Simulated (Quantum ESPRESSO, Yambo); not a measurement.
# Mg2Ge (Fm-3m): G0W0 with Yambo, start to end, part 3 of 3

How does a plane-wave GW calculation on Mg2Ge (Fm-3m) run from the first input to the gap?

Quantum ESPRESSO 7.5 and Yambo 5.3.0; PBE and many-body steps on it, plane waves. Known limits of the many-body steps: not at the basis limit; no spin-orbit coupling; coarse k mesh.

So far. Step 3 (Bands along the symmetry lines): The gap is 0.135 eV, as in the run before at this level. Step 4 (Empty states on the mesh, 4×4×4 mesh, 291 bands): On this mesh the gap is 0.135 eV.

The database entry behind the starting cell differs from later determinations by our own check (0.1 to 0.3 % short, probably kX units), so it need not match the best structure at ambient conditions.

## 6. Screening and self-energy, 4×4×4 mesh, 291 bands, screening to 210.9 eV

G0W0 replaces the xc potential by the self-energy, built once from these orbitals. Only a window of levels is corrected, while the sums run over the empty bands that the input names.

This step: G0W0 on PBE, plane waves, norm-conserving pseudopotentials.

File gw1.in:

```
HF_and_locXC
gw0
dyson
ppa
em1d
rim_cut
RandQpts= 1000000
RandGvec= 1 RL
EXXRLvcs= 116 Ry
VXCRLvcs= 464 Ry
Chimod= "HARTREE"
% BndsRnXp
 1 | 291 |
%
NGsBlkXp= 15.5 Ry
% LongDrXp
 1 | 1 | 1 |
%
% GbndRnge
 1 | 291 |
%
DysSolver= "n"
ExtendOut
PPAPntXp= 27.21138 eV
% QPkrange
 1 | 1 | 20 | 23 |
 7 | 7 | 20 | 23 |
%
```

Run with:

```sh
> OMP_NUM_THREADS=1 mpirun -n 4 yambo -F gw1.in -J gw1 -C gw1 > gw1.log
```

Output:

```text
 Yambo, version 5.3.0

 [02] CORE Variables Setup
 =========================

  [... cell, symmetries and grids as in the set-up ...]

  [02.05] Energies & Occupations
  ==============================

  [X] === General ===
  [X] Electronic Temperature                        :  0.000000  0.000000 [eV K]
  [X] Bosonic    Temperature                        :  0.000000  0.000000 [eV K]
  [X] Finite Temperature mode                       : no
  [X] El. density                                   :  0.64752E+24 [cm-3]
  [X] Fermi Level                                   :  7.521219 [eV]

  [X] === Gaps and Widths ===
  [X] Conduction Band Min                           :  0.134711 [eV]
  [X] Valence Band Max                              :  0.000000 [eV]
  [X] Filled Bands                                  :  21
  [X] Empty Bands                                   :   22  291
  [X] Direct Gap                                    :  1.045468 [eV]
  [X] Direct Gap localized at k                     :  1
  [X] Indirect Gap                                  :  0.134711 [eV]
  [X] Indirect Gap between kpts                     :   1   7
  [X] Last valence band width                       :  2.717375 [eV]
  [X] 1st conduction band width                     :  2.645847 [eV]

 [03] Transferred momenta grid and indexing
 ==========================================

 IBZ Q-points                                      :   8
 BZ  Q-points                                      :   64

 K/Q-points units:
 rlu = crystal or reduced units; cc = cartesian coordinates; iku = interal k-units

 Q [1]          [rlu]:  0.000000  0.000000  0.000000
 Q [2]          [rlu]: -0.35706E-16 -0.79505E-17  0.25000
 Q [3]          [rlu]:  0.15901E-16  0.15901E-16 -0.50000
 Q [4]          [rlu]: -0.10433E-16  0.25000      0.25000
 Q [5]          [rlu]: -0.12489E-16  0.25000      0.50000
 Q [6]          [rlu]:  0.13632E-16  0.25000     -0.25000
 Q [7]          [rlu]:  0.20865E-16 -0.50000     -0.50000
 Q [8]          [rlu]:  0.250000 -0.500000 -0.250000

 [04] Coloumb potential Random Integration (RIM)
 ===============================================

  [04.01] RIM initialization
  ==========================

  * Diagonal components only detected *

  8 x (sBL volume)        :  0.070837 [a.u.]
  sBZ random points       :  1000000
  Points outside the sBZ  :   7968281
  RL volume               :  0.566695 [a.u.]
  Integrated volume       :  0.568951 [a.u.]

  [04.02] RIM integrals
  =====================

  Gamma point sphere radius             :  0.075053 [a.u.]
  Points outside the sphere             :   800476
  [Int_sBZ(q=0) 1/q^2]*(Vol_sBZ)^(-1/3) =:  7.776341
                                 should be <:  7.795600

  Summary of Coulomb integrals for non-metallic bands |Q|[au] RIM/Bare

  Q [1] 0.100000E-4 0.997530 * Q [2] 0.225734 1.069186
  Q [4] 0.260655 1.068537 * Q [6] 0.368622 1.029949
  Q [5] 0.432248 1.023412 * Q [3] 0.451468 1.020404
  Q [7] 0.521311 1.016961 * Q [8] 0.582843 1.014075

 [05] Dipoles
 ============

  [05.01] Setup: observables and procedures
  =========================================

 [06] Dynamic Dielectric Matrix (PPA)
 ====================================

 [WR./gw1//ndb.pp]---------------------------------------------------------------
  Brillouin Zone Q/K grids (IBZ/BZ)                :    8   64    8   64
  RL vectors                                       :  10849 [WF]
  Coulomb cutoff potential                         : none
  Electronic Temperature                           :  0.000000 [K]
  Bosonic    Temperature                           :  0.000000 [K]
  PPA    diel. fun.  energies                      : Perdew, Burke & Ernzerhof(X)+Perdew, Burke & Ernzerhof(C)
  wavefunctions                                    : Perdew, Burke & Ernzerhof(X)+Perdew, Burke & Ernzerhof(C)
  Global Gauge                                     : length
  X matrix size                                    :   531
  X band range                                     :    1  291
  X e/h energy range                               : -1.000000 -1.000000 [eV]
  X Time ordering                                  : R
  X Hxc Kernel                                     : HARTREE
  X Drude frequency                                :  0.000000  0.000000
  X poles                                          :  100.0000 [o/o]
  RL vectors in the sum                            :  10849
  [r,Vnl] included                                 : yes
  Field direction                                  :  0.577350E-5  0.577350E-5  0.577350E-5
  BZ energy Double Grid                            : no
  BZ energy DbGd points                            : 0
  BZ Q point size factor                           : -1.000000
  X Optical Averaged directions                    : none

 [07] Local Exchange-Correlation + Non-Local Fock
 ================================================

 [VXC] Plane waves :   74129
 [EXS] Plane waves :   9305

 QP @ state[ 1 ] K range:  1  1
 QP @ state[ 1 ] b range:  20  23
 QP @ state[ 2 ] K range:   7   7
 QP @ state[ 2 ] b range:  20  23

 [xc] Functional : Perdew, Burke & Ernzerhof(X)+Perdew, Burke & Ernzerhof(C)
 [xc] LIBXC used to calculate xc functional
  PP Number of Atomic Species                      :  2
  NLCC RL compoments                               :   74129
  PP Number of Atomic Species                      :  2
  NLCC RL compoments                               :   74129

 [xc] E_xc :  -39.00944 [Ha]
      E_xc :  -78.01889 [Ry]

  Local XC kind (lXC) : Perdew, Burke & Ernzerhof(X)+Perdew, Burke & Ernzerhof(C)
  Non-Local XC kind (nlXC) : Hartree-Fock

  Corrections @ K [1] :  [eV]
 <20|nlXC|20> = -12.52085 -0.42756E-17 <20|lXC|20> = -11.37913  0.23589E-16
 <21|nlXC|21> = -12.52091 -0.25586E-17 <21|lXC|21> = -11.37913 -0.82564E-16
 <22|nlXC|22> = -7.403091  0.70100E-17 <22|lXC|22> = -11.24699 -0.94338E-16
 <23|nlXC|23> = -5.742571  0.18099E-17 <23|lXC|23> = -9.833212  0.37765E-15

  Corrections @ K [7] :  [eV]
 <20|nlXC|20> = -12.55217 -0.37150E-18 <20|lXC|20> = -10.54796  0.41340E-16
 <21|nlXC|21> = -12.55218 -0.11514E-16 <21|lXC|21> = -10.54796  0.71040E-16
 <22|nlXC|22> = -4.872868 -0.59898E-17 <22|lXC|22> = -8.133529  0.70808E-16
 <23|nlXC|23> = -6.268955 -0.14700E-17 <23|lXC|23> = -9.742905  0.41303E-16

 [08] Dyson equation: Newton solver
 ==================================

  [08.01] G0W0 (W PPA)
  ====================

  [  GW  ] Bands range     :    1  291
  [GW/PPA] G damping       :  0.100000 [eV]

  QP @ state[ 1 ] K range:  1  1
  QP @ state[ 1 ] b range:  20  23
  QP @ state[ 2 ] K range:   7   7
  QP @ state[ 2 ] b range:  20  23

   Sc/G bands                                       :    1  291
   Sc/G damping                                     :  0.100000 ev
   Sc bands terminator                              : no
   Sx RL components                                 :   9305

   QP @ state[ 1 ] K range                          :  1  1
   QP @ state[ 1 ] b range                          :  20  23
   QP @ state[ 2 ] K range                          :   7   7
   QP @ state[ 2 ] b range                          :  20  23
   GF energies kind                                 : Perdew, Burke & Ernzerhof(X)+Perdew, Burke & Ernzerhof(C)
   GF WF`s kind                                     : Perdew, Burke & Ernzerhof(X)+Perdew, Burke & Ernzerhof(C)
   Xs energies kind                                 : Perdew, Burke & Ernzerhof(X)+Perdew, Burke & Ernzerhof(C)
   Xs WF`s kind                                     : Perdew, Burke & Ernzerhof(X)+Perdew, Burke & Ernzerhof(C)

 [11] Game Over & Game summary
```

This step gave:

```yaml
g0w0_gap_on_the_points_computed: 0.5380 eV
starting_gap_on_the_mesh: 0.1347 eV
k_of_the_valence_top: 0, 0, 0
k_of_the_conduction_bottom: 0, -0.5, -0.5
least_direct_g0w0_gap_on_the_computed_points: 1.621 eV
z_at_the_valence_top: 0.7770
z_at_the_conduction_bottom: 0.7899
```

The gap on the mesh goes from 0.13 eV to 0.54 eV, a correction of +0.40 eV.

Limits: finite bands, cutoff and mesh; no spin-orbit coupling; coarse k mesh. v1 is the top filled band, c1 the lowest empty one. The levels before and after the correction (eV, zero at the valence-band top of each column):

```tsv
	conduction bottom	valence top
Kohn-Sham	0.13	0.00
G0W0	0.54	0.00
```

```tsv
	level	energy (eV)
Kohn-Sham	Γ v2-v1	0.000
Kohn-Sham	Γ c1	1.045
Kohn-Sham	Γ c2	2.810
Kohn-Sham	(0 -0.5 -0.5) v2-v1	-2.022
Kohn-Sham	(0 -0.5 -0.5) c1	0.135
Kohn-Sham	(0 -0.5 -0.5) c2	0.543
G0W0	Γ v2-v1	0.000
G0W0	Γ c1	1.621
G0W0	Γ c2	3.410
G0W0	(0 -0.5 -0.5) v2-v1	-2.107
G0W0	(0 -0.5 -0.5) c1	0.538
G0W0	(0 -0.5 -0.5) c2	1.031
```

## 7. Where the time went

Times are wall times on the hardware named with each run, good to a factor of about two.

```tsv
step	time	memory (GiB)
ground state	17 s	0.45
bands along the symmetry lines	12 s	0.35
empty states on the mesh	61 s	1.1
```

## 8. What came out

```
PBE gap              : 0.13 eV, indirect
G0W0 gap on the mesh : 0.54 eV
GW settings          : 4×4×4 mesh, 291 bands, screening to 210.9 eV, Godby-Needs plasmon pole
known limits         : not at the basis limit; no spin-orbit coupling; coarse k mesh
```

In words: G0W0 moves the gap on the mesh from 0.13 eV to 0.54 eV (+0.40 eV), with Z of 0.78 and 0.79 at the edges. Only 2 of the mesh's irreducible points were corrected, so a valley elsewhere could overtake. The dearest step here is «screening and self-energy». Bands and cutoff are finite, so the gap is not at the basis limit. The miss can reach some tenths of an eV and take either sign; the mesh is an error of its own. In the G0W0 run levels were corrected at 2 k points alone, so a gap called «on the mesh» is the least over those, and an edge elsewhere would be missed. The 4×4×4 mesh is coarse for this cell, which bears on the long-range parts of exchange and screening. The many-body steps are scalar-relativistic: spin-orbit coupling is not in them.

[Paths, hosts, dates, memory and timing lines, banners, echoed tables and standing remarks are left out of the program output.]

[Logs are printed without paths, hosts, clocks, repeated set-up lines and the standing remarks that a program may print on its own settings, such as how far it seeks lower states.]

[Runs of the session that timed out or met a known fault of the program may be left out.]

[Hosts, paths, dates, database ids (printed as entryN), source tags and the programs' standing remarks are cut or masked in the printed files.]
